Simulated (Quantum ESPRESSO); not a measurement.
# Optical response of CaF2 (Fluorite), part 2 of 3

Aim: the dielectric function of CaF2 (Fluorite), and the optical constants that follow from it.

Quantum ESPRESSO 7.5; DFT, PBE, plane waves with norm-conserving potentials (PseudoDojo), scalar-relativistic, independent-particle optical response without local fields and without the non-local commutator.

So far. Step 2 (Ground state): There is a gap, 7.36 eV on this mesh (points off the mesh can give less), so no carriers' term is needed.

## Step 3: Ground state with the final occupations

Level of this step: DFT, PBE, plane waves with norm-conserving potentials (PseudoDojo), scalar-relativistic, ground state (Quantum ESPRESSO).

The ground state once more, with the occupations that the first run showed to fit.

File scf.in:

```
&control
  calculation = 'scf'
  prefix = 'x'
  outdir = './tmp'
  pseudo_dir = './'
  verbosity = 'high'
/
&system
  ibrav = 0
  nat = 3
  ntyp = 2
  ecutwfc = 90
  occupations = 'fixed'
/
&electrons
  conv_thr = 1e-09
  electron_maxstep = 100
/
ATOMIC_SPECIES
  Ca 1.0 Ca.upf
  F 1.0 F.upf
CELL_PARAMETERS angstrom
  0.000000000000 2.731000000000 2.731000000000
  2.731000000000 0.000000000000 2.731000000000
  2.731000000000 2.731000000000 0.000000000000
ATOMIC_POSITIONS crystal
  Ca 0.000000000000 0.000000000000 0.000000000000
  F 0.750000000000 0.750000000000 0.750000000000
  F 0.250000000000 0.250000000000 0.250000000000
K_POINTS automatic
  7 7 7 0 0 0
```

Started as:

```
mpirun -n 4 pw.x -nk 4 -in scf.in
```

Output:

```text
[banner, memory and clock lines left out]

     using ibrav=0 with symmetry is DISCOURAGED, use correct ibrav instead

     G-vector sticks info

     bravais-lattice index     =            0
     lattice parameter (alat)  =       7.2985  a.u.
     unit-cell volume          =     274.9107 (a.u.)^3
     number of atoms/cell      =            3
     number of atomic types    =            2
     number of electrons       =        24.00
     number of Kohn-Sham states=           12
     kinetic-energy cutoff     =      90.0000  Ry
     charge density cutoff     =     360.0000  Ry
     scf convergence threshold =      1.0E-09
     mixing beta               =       0.7000
     number of iterations used =            8  plain     mixing
     Exchange-correlation= PBE
                           (   1   4   3   4   0   0   0)

     celldm(1)=   7.298533  celldm(2)=   0.000000  celldm(3)=   0.000000
     celldm(4)=   0.000000  celldm(5)=   0.000000  celldm(6)=   0.000000

     crystal axes: (cart. coord. in units of alat)
               a(1) = (   0.000000   0.707107   0.707107 )
               a(2) = (   0.707107   0.000000   0.707107 )
               a(3) = (   0.707107   0.707107   0.000000 )

     reciprocal axes: (cart. coord. in units 2 pi/alat)
               b(1) = ( -0.707107  0.707107  0.707107 )
               b(2) = (  0.707107 -0.707107  0.707107 )
               b(3) = (  0.707107  0.707107 -0.707107 )

     ./Ca.upf
     Pseudo is Norm-conserving + core correction, Zval = 10.0
     Generated using ONCVPSP code by D. R. Hamann
     Using radial grid of 1766 points,  6 beta functions with:
                l(1) =   0
                l(2) =   0
                l(3) =   1
                l(4) =   1
                l(5) =   2
                l(6) =   2

     ./F.upf
     Pseudo is Norm-conserving + core correction, Zval =  7.0
     Generated using ONCVPSP code by D. R. Hamann
     Using radial grid of  832 points,  5 beta functions with:
                l(1) =   0
                l(2) =   0
                l(3) =   1
                l(4) =   1
                l(5) =   2

     atomic species   valence    mass     pseudopotential
     Ca               10.00     1.00000     Ca( 1.00)
     F                 7.00     1.00000     F ( 1.00)

     48 Sym. Ops., with inversion, found

                                    s                        frac. trans.

     [... symmetry matrices left out ...]
   Cartesian axes

     site n.     atom                  positions (alat units)
         1        Ca     tau(   1) = (   0.0000000   0.0000000   0.0000000  )
         2        F      tau(   2) = (   1.0606602   1.0606602   1.0606602  )
         3        F      tau(   3) = (   0.3535534   0.3535534   0.3535534  )

   Crystallographic axes

     site n.     atom                  positions (cryst. coord.)
         1        Ca     tau(   1) = (  0.0000000  0.0000000  0.0000000  )
         2        F      tau(   2) = (  0.7500000  0.7500000  0.7500000  )
         3        F      tau(   3) = (  0.2500000  0.2500000  0.2500000  )

     number of k points=    20
                       cart. coord. in units 2pi/alat
        k(    1) = (   0.0000000   0.0000000   0.0000000), wk =   0.0058309
        k(    2) = (   0.1010153   0.1010153  -0.1010153), wk =   0.0466472
        k(    3) = (   0.2020305   0.2020305  -0.2020305), wk =   0.0466472
        k(    4) = (   0.3030458   0.3030458  -0.3030458), wk =   0.0466472
        k(    5) = (   0.2020305  -0.0000000   0.0000000), wk =   0.0349854
        k(    6) = (   0.3030458   0.1010153  -0.1010153), wk =   0.1399417
        k(    7) = (   0.4040610   0.2020305  -0.2020305), wk =   0.1399417
        k(    8) = (  -0.2020305  -0.4040610   0.4040610), wk =   0.1399417
        k(    9) = (  -0.1010153  -0.3030458   0.3030458), wk =   0.1399417
        k(   10) = (  -0.0000000  -0.2020305   0.2020305), wk =   0.0699708
        k(   11) = (   0.4040610  -0.0000000   0.0000000), wk =   0.0349854
        k(   12) = (   0.5050763   0.1010153  -0.1010153), wk =   0.1399417
        k(   13) = (  -0.1010153  -0.5050763   0.5050763), wk =   0.1399417
        k(   14) = (   0.0000000  -0.4040610   0.4040610), wk =   0.0699708
        k(   15) = (   0.6060915  -0.0000000   0.0000000), wk =   0.0349854
        k(   16) = (  -0.0000000  -0.6060915   0.6060915), wk =   0.0699708
[...]
cryst. coord.
[...]
k(   13) = (  -0.0000000   0.2857143  -0.4285714), wk =   0.1399417
        k(   14) = (  -0.0000000   0.2857143  -0.2857143), wk =   0.0699708
        k(   15) = (   0.0000000   0.4285714   0.4285714), wk =   0.0349854
        k(   16) = (   0.0000000   0.4285714  -0.4285714), wk =   0.0699708
        k(   17) = (   0.1428571   0.2857143   0.4285714), wk =   0.1399417
        k(   18) = (   0.1428571   0.2857143  -0.4285714), wk =   0.2798834
        k(   19) = (   0.1428571   0.4285714  -0.4285714), wk =   0.1399417
        k(   20) = (   0.1428571   0.4285714  -0.2857143), wk =   0.1399417

     Dense  grid:    31775 G-vectors     FFT dimensions: (  45,  45,  45)

     Initial potential from superposition of free atoms

     starting charge      23.9951, renormalised to      24.0000
     Starting wfcs are   13 randomized atomic wfcs

     Self-consistent Calculation

     iteration #  1     ecut=    90.00 Ry     beta= 0.70
     Davidson diagonalization with overlap

            54 MiB given to the printing process from OS
            26 MiB allocation reported by mallinfo(arena+hblkhd)
------------------
     ethr =  1.00E-02,  avg # of iterations =  1.9

     total energy              =    -176.35988260 Ry
     estimated scf accuracy    <       0.39193028 Ry

     iteration #  2     ecut=    90.00 Ry     beta= 0.70
     Davidson diagonalization with overlap

            68 MiB given to the printing process from OS
            35 MiB allocation reported by mallinfo(arena+hblkhd)
------------------
     ethr =  1.63E-03,  avg # of iterations =  4.7

     total energy              =    -176.49356133 Ry
     estimated scf accuracy    <       0.38819438 Ry

     iteration #  3     ecut=    90.00 Ry     beta= 0.70
     Davidson diagonalization with overlap

            69 MiB given to the printing process from OS
            36 MiB allocation reported by mallinfo(arena+hblkhd)
------------------
     ethr =  1.62E-03,  avg # of iterations =  2.0

     total energy              =    -176.56473485 Ry
     estimated scf accuracy    <       0.00467427 Ry

     iteration #  4     ecut=    90.00 Ry     beta= 0.70
     Davidson diagonalization with overlap

            70 MiB given to the printing process from OS
            37 MiB allocation reported by mallinfo(arena+hblkhd)
------------------
     ethr =  1.95E-05,  avg # of iterations =  5.2

     total energy              =    -176.57091554 Ry
     estimated scf accuracy    <       0.00647353 Ry

     iteration #  5     ecut=    90.00 Ry     beta= 0.70
     Davidson diagonalization with overlap

            71 MiB given to the printing process from OS
            38 MiB allocation reported by mallinfo(arena+hblkhd)
------------------
     ethr =  1.95E-05,  avg # of iterations =  2.0

     total energy              =    -176.57075013 Ry
     estimated scf accuracy    <       0.00136409 Ry

     iteration #  6     ecut=    90.00 Ry     beta= 0.70
     Davidson diagonalization with overlap

            72 MiB given to the printing process from OS
            39 MiB allocation reported by mallinfo(arena+hblkhd)
------------------
     ethr =  5.68E-06,  avg # of iterations =  3.2

     total energy              =    -176.57101148 Ry
     estimated scf accuracy    <       0.00003618 Ry

     iteration #  7     ecut=    90.00 Ry     beta= 0.70
     Davidson diagonalization with overlap

            73 MiB given to the printing process from OS
            40 MiB allocation reported by mallinfo(arena+hblkhd)
------------------
     ethr =  1.51E-07,  avg # of iterations =  4.6

     total energy              =    -176.57106537 Ry
     estimated scf accuracy    <       0.00000703 Ry

     iteration #  8     ecut=    90.00 Ry     beta= 0.70
     Davidson diagonalization with overlap

            74 MiB given to the printing process from OS
            41 MiB allocation reported by mallinfo(arena+hblkhd)
------------------
     ethr =  2.93E-08,  avg # of iterations =  1.6

     total energy              =    -176.57106256 Ry
     estimated scf accuracy    <       0.00000776 Ry

     iteration #  9     ecut=    90.00 Ry     beta= 0.70
     Davidson diagonalization with overlap

            75 MiB given to the printing process from OS
            42 MiB allocation reported by mallinfo(arena+hblkhd)
------------------
     ethr =  2.93E-08,  avg # of iterations =  2.0

     total energy              =    -176.57106260 Ry
     estimated scf accuracy    <       0.00000132 Ry

     iteration # 10     ecut=    90.00 Ry     beta= 0.70
     Davidson diagonalization with overlap

            76 MiB given to the printing process from OS
            43 MiB allocation reported by mallinfo(arena+hblkhd)
------------------
     ethr =  5.52E-09,  avg # of iterations =  2.3

     total energy              =    -176.57106279 Ry
     estimated scf accuracy    <       0.00000008 Ry

     iteration # 11     ecut=    90.00 Ry     beta= 0.70
     Davidson diagonalization with overlap

            76 MiB given to the printing process from OS
            43 MiB allocation reported by mallinfo(arena+hblkhd)
------------------
     ethr =  3.53E-10,  avg # of iterations =  4.0

     total energy              =    -176.57106283 Ry
     estimated scf accuracy    <          4.8E-09 Ry

     iteration # 12     ecut=    90.00 Ry     beta= 0.70
     Davidson diagonalization with overlap

            76 MiB given to the printing process from OS
            43 MiB allocation reported by mallinfo(arena+hblkhd)
------------------
     ethr =  2.00E-11,  avg # of iterations =  5.1

     total energy              =    -176.57106283 Ry
     estimated scf accuracy    <          7.8E-09 Ry

     iteration # 13     ecut=    90.00 Ry     beta= 0.70
     Davidson diagonalization with overlap

            76 MiB given to the printing process from OS
            43 MiB allocation reported by mallinfo(arena+hblkhd)
------------------
     ethr =  2.00E-11,  avg # of iterations =  1.9

     total energy              =    -176.57106283 Ry
     estimated scf accuracy    <          3.0E-09 Ry

     iteration # 14     ecut=    90.00 Ry     beta= 0.70
     Davidson diagonalization with overlap

            76 MiB given to the printing process from OS
            43 MiB allocation reported by mallinfo(arena+hblkhd)
------------------
     ethr =  1.25E-11,  avg # of iterations =  3.4

     End of self-consistent calculation

          k = 0.0000 0.0000 0.0000 (  3839 PWs)   bands (ev):

   -32.6354 -16.4564 -15.6857 -13.5664 -13.5664 -13.5664   1.3056   1.3056
     1.3056   3.1432   3.1432   3.1432

     occupation numbers
     1.0000   1.0000   1.0000   1.0000   1.0000   1.0000   1.0000   1.0000
     1.0000   1.0000   1.0000   1.0000

          k = 0.1010 0.1010-0.1010 (  3930 PWs)   bands (ev):

   -32.6292 -16.5081 -15.7381 -13.5742 -13.5742 -13.4759   1.3957   1.3957
     1.4674   2.9170   3.0520   3.0520

     occupation numbers
     1.0000   1.0000   1.0000   1.0000   1.0000   1.0000   1.0000   1.0000
     1.0000   1.0000   1.0000   1.0000

          k = 0.2020 0.2020-0.2020 (  3942 PWs)   bands (ev):

   -32.6153 -16.5815 -15.9022 -13.5917 -13.5917 -13.2639   1.6224   1.6224
     1.8219   2.4856   2.8305   2.8305

     occupation numbers
     1.0000   1.0000   1.0000   1.0000   1.0000   1.0000   1.0000   1.0000
     1.0000   1.0000   1.0000   1.0000

          k = 0.3030 0.3030-0.3030 (  3957 PWs)   bands (ev):

   -32.6041 -16.5934 -16.0801 -13.6056 -13.6056 -13.0895   1.8564   1.8564
     2.0904   2.1989   2.6082   2.6082

     occupation numbers
     1.0000   1.0000   1.0000   1.0000   1.0000   1.0000   1.0000   1.0000
     1.0000   1.0000   1.0000   1.0000

     [... further k points left out ...]

     highest occupied level (ev):     3.3670

!    total energy              =    -176.57106283 Ry
     estimated scf accuracy    <          2.8E-12 Ry

     The total energy is the sum of the following terms:
     one-electron contribution =     -64.35549281 Ry
     hartree contribution      =      44.91582506 Ry
     xc contribution           =     -37.07941773 Ry
     ewald contribution        =    -120.05197736 Ry

     convergence has been achieved in  14 iterations

     XML data file, charge density, pseudopotentials, collected wavefunctions

                                        0.00s GPU  (     304 calls)
```

Wall time 6.6 s (4 MPI ranks of Arm Neoverse V2, shared host); peak memory 0.08 GiB; 26 s of CPU time.

## Step 4: Bands on the whole mesh, 10×10×10

The response needs many more empty bands than the density does.

This step: DFT, PBE, plane waves with norm-conserving potentials (PseudoDojo), scalar-relativistic, bands at fixed density (Quantum ESPRESSO 7.5).

nscf.in, as its differences from scf.in of step 3:

```diff
@@ -1,3 +1,3 @@
 &control
-  calculation = 'scf'
+  calculation = 'nscf'
   prefix = 'x'
@@ -5,3 +5,2 @@
   pseudo_dir = './'
-  verbosity = 'high'
 /
@@ -13,2 +12,5 @@
   occupations = 'fixed'
+  nbnd = 30
+  nosym = .true.
+  noinv = .true.
 /
@@ -17,2 +19,3 @@
   electron_maxstep = 100
+  diago_full_acc = .true.
 /
@@ -30,2 +33,2 @@
 K_POINTS automatic
-  7 7 7 0 0 0
+  10 10 10 0 0 0
```

Started as:

```
mpirun -n 4 pw.x -nk 4 -in nscf.in
```

Output:

```text
[banner, memory and clock lines left out]

     Atomic positions and unit cell read from directory:

     G-vector sticks info

     bravais-lattice index     =            0
     lattice parameter (alat)  =       7.2985  a.u.
     unit-cell volume          =     274.9107 (a.u.)^3
     number of atoms/cell      =            3
     number of atomic types    =            2
     number of electrons       =        24.00
     number of Kohn-Sham states=           30
     kinetic-energy cutoff     =      90.0000  Ry
     charge density cutoff     =     360.0000  Ry
     Exchange-correlation= PBE
                           (   1   4   3   4   0   0   0)

     celldm(1)=   7.298533  celldm(2)=   0.000000  celldm(3)=   0.000000
     celldm(4)=   0.000000  celldm(5)=   0.000000  celldm(6)=   0.000000

     crystal axes: (cart. coord. in units of alat)
               a(1) = (   0.000000   0.707107   0.707107 )
               a(2) = (   0.707107   0.000000   0.707107 )
               a(3) = (   0.707107   0.707107   0.000000 )

     reciprocal axes: (cart. coord. in units 2 pi/alat)
               b(1) = ( -0.707107  0.707107  0.707107 )
               b(2) = (  0.707107 -0.707107  0.707107 )
               b(3) = (  0.707107  0.707107 -0.707107 )

     ./Ca.upf
     Pseudo is Norm-conserving + core correction, Zval = 10.0
     Generated using ONCVPSP code by D. R. Hamann
     Using radial grid of 1766 points,  6 beta functions with:
                l(1) =   0
                l(2) =   0
                l(3) =   1
                l(4) =   1
                l(5) =   2
                l(6) =   2

     ./F.upf
     Pseudo is Norm-conserving + core correction, Zval =  7.0
     Generated using ONCVPSP code by D. R. Hamann
     Using radial grid of  832 points,  5 beta functions with:
                l(1) =   0
                l(2) =   0
                l(3) =   1
                l(4) =   1
                l(5) =   2

     atomic species   valence    mass     pseudopotential
     Ca               10.00     1.00000     Ca( 1.00)
     F                 7.00     1.00000     F ( 1.00)

     No symmetry found

   Cartesian axes

     site n.     atom                  positions (alat units)
         1        Ca     tau(   1) = (   0.0000000   0.0000000   0.0000000  )
         2        F      tau(   2) = (   1.0606602   1.0606602   1.0606602  )
         3        F      tau(   3) = (   0.3535534   0.3535534   0.3535534  )

     number of k points=  1000

     Number of k-points >= 100: set verbosity='high' to print them.

     Dense  grid:    31775 G-vectors     FFT dimensions: (  45,  45,  45)

     The potential is recalculated from file :

     Starting wfcs are   13 randomized atomic wfcs +   17 random wfcs

     Band Structure Calculation
     Davidson diagonalization with overlap

     ethr =  4.17E-12,  avg # of iterations = 33.6

     End of band structure calculation

     Number of k-points >= 100: set verbosity='high' to print the bands.

     highest occupied, lowest unoccupied level (ev):     3.3971   10.7285

     XML data file, pseudopotentials, collected wavefunctions

                                        0.00s GPU  (    8749 calls)

[... left out ...]
ulation
     Davidson diagonalization with overlap

     ethr =  4.17E-12,  avg # of iterations = 33.6

     End of band structure calculation

     Number of k-points >= 100: set verbosity='high' to print the bands.

     highest occupied, lowest unoccupied level (ev):     3.3971   10.7285

     XML data file, pseudopotentials, collected wavefunctions

                                        0.00s GPU  (    8749 calls)
```

Elapsed: 5.3 min, on 4 MPI ranks; peak memory 0.06 GiB; 21 min of CPU time.

(Continued in part 3 of 3.)

[Machine, clock, banner and «Message from routine» lines are left out of the logs.]

[Logs are printed without paths, hosts, clocks, repeated set-up lines and the standing remarks that a program may print on its own settings, such as how far it seeks lower states.]

[Hosts, paths, dates, database ids (printed as entryN), source tags and the programs' standing remarks are cut or masked in the printed files.]
